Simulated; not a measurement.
# Bands by layer and vacuum level of the (001) face of NaBi (6-atom slab), part 5 of 5

Aim: the bands that angle-resolved photoemission would see on the (001) face of NaBi (6-atom slab), and the vacuum level.

DFT, PBEsol, plane-wave PAW, default files, scalar-relativistic (the session's first sound run).

So far, work function, upper face (eV): step 3 (relaxation, PBEsol) 4.75; step 4 (layer-resolved bands, DOS and potential, PBEsol) 4.80; step 5 (with spin–orbit coupling, PBEsol spin-orbit) 4.67; step 7 (before relaxation, PBEsol) 4.80.

## 8. Maps in the surface zone

Analysers record intensity over the zone at fixed energy, so the same weights are taken on a square grid of wave vectors.

input.yaml reads:

```yaml
crystal:
  lattice:
    - [3.40520362, 0.0, 0.0]
    - [0.0, 3.40520362, 0.0]
    - [0.0, 0.0, 28.16784655]
  atoms:
    - { symbol: Bi, position: [1.0, 1.0, 0.715946881] }
    - { symbol: Na, position: [0.5, 0.5, 0.6289978688] }
    - { symbol: Bi, position: [1.0, 1.0, 0.5422788249] }
    - { symbol: Na, position: [0.5, 0.5, 0.456802354] }
    - { symbol: Bi, position: [1.0, 1.0, 0.370407063] }
    - { symbol: Na, position: [0.5, 0.5, 0.284011772] }
kpoints:
  mp_grid: { grid: [12, 12, 1] }
scf:
  occupations: { method: fermi_dirac, width: 0.05 }
  n_extra_bands: 8
hamiltonian:
  xc: pbesol
  pseudopotentials: { kind: paw }
output:
  forces: true
  write_potential: true
  volumetric_format: []
  eigenstates:
    kpoints:
      - [0.3800035, 0.3800035, 0.0]
      - [0.4420031, 0.3800035, 0.0]
      - [-0.4959972, 0.3800035, 0.0]
      - [-0.4339976, 0.3800035, 0.0]
      - [-0.3719979, 0.3800035, 0.0]
      - [-0.3099983, 0.3800035, 0.0]
      # [... 58 more points ...]
      - [0.0, -0.0619997, 0.0]
      - [0.0, 0.0, 0.0]
    e_range: [-3.0, 1.5]
    unfold:
      supercell_matrix: [[1, 0, 0], [0, 1, 0], [0, 0, 1]]
      layers:
        axis: 3
        edges: [0.142006, 0.413605, 0.435204, 0.564796, 0.586395, 0.857994]
efield:
  axis: 3
  dipole_correction: true
```

On the command line:

```sh
dft run input.yaml --threads 4 --pin off --max-ram 8192MiB --backend cpu --events-out ev --progress --plain --runs-dir out
```

Numbers of over 12 decimals in the logs are rounded to 6 here.

Log:

```text
[...]
Crystal: 6 atoms, lattice volume = 326.618 Å³
Basis set: ecut = 420 eV, 6411 PW (Γ), exchange–correlation on 48×48×384 points (8 copies of the dense FFT grid, shifted against one another)
Bands: 44, of which v1, the nominal top of the filled ones, is band 36 counted from 1 (35 counted from 0)
Symmetry: 8 space group operations
[...]
k-points: 28 of 144
[...]
SCF iter   1: F=—  HF=-41154.666739 eV  |F-HF|=—  |Δ(HF+E_count)|=         —  Δρ=2.70e-3  dr2=6.64e-1  ethr=1.77e-3  p=-0.079 e·Å  D=-4.38e-2 V/Å  ΔV_dip=1.23 eV  dr2_dipole=6.49e-1  V_vac-E_F(+/−)=4.65/3.43 eV  ⟨swp⟩=10.5  Hψ=6128  notcnv=0  defer=8
[...]
SCF iter   9: F=-41154.622222 eV  HF=-41154.622222 eV  |F-HF|=2.71e-8  |Δ(HF+E_count)|=   3.46e-9  Δρ=3.92e-7  dr2=1.39e-8  ethr=1.39e-10  p=-0.118 e·Å  D=-6.54e-2 V/Å  ΔV_dip=1.84 eV  dr2_dipole=1.47e-8  V_vac-E_F(+/−)=4.80/2.96 eV  ⟨swp⟩=8.7  Hψ=7456  notcnv=0
[...]
SCF 1 converged in 9 iterations: F = -41154.622222 eV  dr2 = 1.39e-8
[...]
SCF converged after 9 iterations
Free energy (F): -41154.622222 eV
[...]
Internal energy: -41154.600694 eV  (E = F + TS)
E sigma→0 (E₀):  -41154.611458 eV
Entropy (-TS):   -0.021529 eV (-3.588 meV/atom)
Fermi energy:    2.144722 eV
Dipole field:    D = -0.065544 V/Å  (p = -0.118307 e·Å, saw-weighted, corrected)
Work function:   Φ+ = 4.8015 eV   Φ− = 2.9551 eV
[...]
--- Forces (eV/Å), atoms counted from 1 ---
  atom   1  Bi     0.00000000     0.00000000    -0.00487798
  atom   2  Na    -0.00000000     0.00000000     0.05358211
  atom   3  Bi     0.00000000     0.00000000    -0.02784945
  atom   4  Na     0.00000000     0.00000000     0.01474927
  atom   5  Bi    -0.00000000     0.00000000    -0.24097781
  atom   6  Na     0.00000000     0.00000000     0.20539001
  max |Σ_I F_I| component: 1.61e-5 eV/Å
--- Band table (eV; the first three rows and the last of 28) ---
  k-point 0: bands = [... 32 lower, 0.1044, 1.3813, 3.6292, 4.6480, 5.0834, 5.0834, 5.2062, 5.2062, ... 4 higher]
  k-point 1: bands = [... 32 lower, 0.1870, 1.4635, 3.5892, 4.1172, 4.2283, 4.6283, 4.8423, 5.1671, ... 4 higher]
  k-point 2: bands = [... 32 lower, 0.4251, 1.6667, 2.3170, 2.4521, 2.9758, 4.0880, 5.0351, 5.4082, ... 4 higher]
  k-point 27: bands = [... 32 lower, -0.2742, -0.2742, 0.2355, 0.2355, 2.1967, 2.8926, 3.7344, 4.6190, ... 4 higher]
```

Wall time 29 s (4 threads of Arm Neoverse V2, shared host); peak memory 0.93 GiB; 1.9 min of CPU time.

Numbers from this step:

```yaml
free_energy: -41154.6222 eV
energy_at_zero_smearing: -41154.6115 eV
smearing_term_ts: 0.02153 eV
work_function_upper_face: 4.800 eV
work_function_lower_face: 2.957 eV
```

A(k, E = +0.00 eV), top over kx and ky. Zero: Fermi level; centre [0, 0, 0]; axes [1, 0, 0], [0, 1, 0].

Values in eV⁻¹, 12 rows by 16 columns, each cell a mean:
```
0.49 0.21 0.21 0.41 0.51 0.73 0.44 0.14 0.14 0.44 0.73 0.51 0.41 0.21 0.21 0.49
0.20 0.33 0.27 0.44 0.88 0.66 1.58 0.39 0.39 1.58 0.66 0.88 0.44 0.27 0.33 0.20
0.38 0.36 0.35 0.35 0.65 0.75 0.27 0.10 0.10 0.27 0.75 0.65 0.35 0.35 0.36 0.38
0.56 0.68 0.57 0.81 1.80 1.09 0.09 0.10 0.10 0.09 1.09 1.80 0.81 0.57 0.68 0.56
0.51 1.22 1.27 0.26 0.12 0.23 0.19 0.18 0.18 0.19 0.23 0.12 0.26 1.27 1.22 0.51
0.14 0.58 0.43 0.07 0.08 0.25 0.04 0.01 0.01 0.04 0.25 0.08 0.07 0.43 0.58 0.14
0.14 0.58 0.43 0.07 0.08 0.25 0.04 0.01 0.01 0.04 0.25 0.08 0.07 0.43 0.58 0.14
0.51 1.22 1.27 0.26 0.12 0.23 0.19 0.18 0.18 0.19 0.23 0.12 0.26 1.27 1.22 0.51
0.56 0.68 0.57 0.81 1.80 1.09 0.09 0.10 0.10 0.09 1.09 1.80 0.81 0.57 0.68 0.56
0.38 0.36 0.35 0.35 0.65 0.75 0.27 0.10 0.10 0.27 0.75 0.65 0.35 0.35 0.36 0.38
0.20 0.33 0.27 0.44 0.88 0.66 1.58 0.39 0.39 1.58 0.66 0.88 0.44 0.27 0.33 0.20
0.49 0.21 0.21 0.41 0.51 0.73 0.44 0.14 0.14 0.44 0.73 0.51 0.41 0.21 0.21 0.49
```
Columns: kx (Å⁻¹) from -1.14 to 1.14; rows upwards: ky (Å⁻¹) from -1.14 to 1.14.

A(k, E = -0.50 eV), top over kx and ky. Zero: Fermi level; centre [0, 0, 0]; axes [1, 0, 0], [0, 1, 0].

Ten even steps from '0' (0.03 eV⁻¹) to '9' (2.90 eV⁻¹):
```
010209003858300902010
100012300010003210001
000011300000003110000
200012200111002210002
011109006535600901110
921291260000062192129
033202646111646202330
000006400010004600000
300060600000006060003
800150100000001051008
510130110000011031015
800150100000001051008
300060600000006060003
000006400010004600000
033202646111646202330
921291260000062192129
011109006535600901110
200012200111002210002
000011300000003110000
100012300010003210001
010209003858300902010
```
Columns: kx (Å⁻¹) from -1.14 to 1.14; rows upwards: ky (Å⁻¹) from -1.14 to 1.14.

Levels are drawn here with a half width of 0.08 eV, so heights of A(k,E) don't compare between steps with other widths.

In the map at +0.00 eV the intensity peaks 0.65 Å⁻¹ from the map's centre (the map runs past the first zone), and 6 % of the points pass 30 % of that peak; the grid step of 0.11 Å⁻¹ is coarse against sharp contours.

## 9. What came out

| Property | Result |
| --- | --- |
| work function | 4.80 eV (other face 2.96 eV) |
| states held at the top | -1.91 eV at M (99 % in the top region) |

What this shows: The Fermi level of the (001) face of NaBi (6-atom slab) lies 4.80 eV (other face 2.96 eV) below the vacuum. 1 level of weight over 0.3 between −3.0 and 3.0 eV at the labelled points keeps to the outer layers (over 60 % in the top region, under 6 % in the middle), as surface states do (in so thin a slab a quantum-well level with a node in the middle can look the same); it lies at -1.91 eV (M). At 21.2 eV the valence spectrum has its highest listed peaks within 10.8 eV at 0.7 eV (Bi 6p) and 1.8 eV (Bi 6p). At 1486.7 eV the valence spectrum has its highest listed peaks within 13 eV at 0.7 eV (Bi 6p), 1.3 eV (Bi 6p), 1.6 eV (Bi 6p) and 10.2 eV (Bi 6s), and the deeper Bi 5d line at 22.4 eV is higher still (without the spin–orbit splitting that a measurement shows). The shell named is the one with most of the intensity, cross sections included, not always the one with most states there. With spin-orbit coupling on, the work function moves from 4.80 to 4.67 eV. With the starting positions, the work function stays within 0.02 eV. The structure comes from a computed Materials Project entry, not from a measurement. Semilocal functionals put filled localised shells such as Bi 5d too near the top of the filled states. Small or evenly spaced maxima in the DOS and spectra can be ripples of the k-mesh or the slab's few quantum-well levels. The slab's own atoms span 12.2 Å, so bulk bands appear as a few quantum-well levels, and states of the two faces can mix. The program warns of density or levels in the vacuum in some of these runs, so vacuum levels and energy differences can be a little off.

[Logs are printed without paths, hosts, clocks, repeated set-up lines and the standing remarks that a program may print on its own settings, such as how far it seeks lower states.]

[Hosts, paths, dates, database ids (printed as entryN), source tags and the programs' standing remarks are cut or masked in the printed files.]

[Maps of the electrostatic potential energy from the program leave out the sawtooth potential of an applied field or a dipole correction, so their vacuum need not be flat; work functions include it.]
